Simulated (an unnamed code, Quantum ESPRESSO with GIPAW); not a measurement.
# From a shielding tensor to span, skew and asymmetry: 17O in CsBe2BO3F2

A GIPAW calculation (PBEsol, plane-wave PAW, Quantum ESPRESSO with GIPAW in a patched development version; no macroscopic shape term) gives this shielding tensor, in ppm and Cartesian axes, for one O site of CsBe2BO3F2 (atom 4; bound to BBe2; site symmetry 2):

```
    123.94      -41.09       14.34
    -41.09      171.39        8.28
      6.30        3.64      254.52
```

The cell is the R32 form of a database entry, atoms relaxed, static and at 0 K, with no spin-orbit coupling beside its heavy atoms.

**Task.** Find the isotropic shielding, the principal values, span and skew, and the reduced anisotropy and asymmetry.

1. The isotropic value is a third of the trace: (123.94 + 171.39 + 254.52) / 3 = 183.3 ppm.

2. Line positions depend to first order on the symmetric part alone, (σ + σᵀ)/2. The antisymmetric part, at most 4.0 ppm here, drops out. Less the isotropic value, the symmetric part is

```
    -59.34      -41.09       10.32
    -41.09      -11.89        5.96
     10.32        5.96       71.24
```

3. For this traceless matrix D, let p = tr(D²)/6 = 2066 and q = det(D)/2 = -35839. With φ = arccos(q / p^(3/2)) / 3 = 37.48°, the eigenvalues are 2√p cos(φ + 120°·m): 72.2, 11.8 and -84.0. So σ11 = 99.3, σ22 = 195.1 and σ33 = 255.4 ppm.

4. Span Ω = σ33 − σ11 = 156.1 ppm. Skew κ = 3(σ_iso − σ22)/Ω = -0.23.

5. In the Haeberlen order, zz is the value farthest from σ_iso (99.3), yy the nearest (195.1). The reduced anisotropy is σ_zz − σ_iso = -84.0 ppm and η = (σ_yy − σ_xx)/(σ_zz − σ_iso) = 0.72.

6. From the shielding alone, a static powder pattern of a rigid site is 156.1 ppm wide, with its peak 60.3 ppm from the most shielded edge; the quadrupolar coupling of this nucleus reshapes it and can swamp it.

Wall times in the study that this comes from, which may hold more runs than are used here (PBEsol, CsBe2BO3F2, 9 atoms, k-mesh 4×4×4, cutoff 55 Ry), all on 4 MPI ranks of Arm Neoverse V1, shared host:

| program | run | wall time |
| --- | --- | --- |
| Quantum ESPRESSO's pw.x | SCF | 2.4 min |
| Quantum ESPRESSO's gipaw.x | NMR shieldings | 13 min |

Each time is that of one step. Some steps read the files of earlier runs, which need not all be listed here.

[Banner, clock, file and message-heading lines were taken out of the pw.x and gipaw.x logs.]

[Logs are printed without paths, hosts, clocks, repeated set-up lines and the standing remarks that a program may print on its own settings, such as how far it seeks lower states.]

[Hosts, paths, dates, database ids (printed as entryN), source tags and the programs' standing remarks are cut or masked in the printed files.]

[This study's Quantum ESPRESSO runs used a patched development version (8.0dev).]
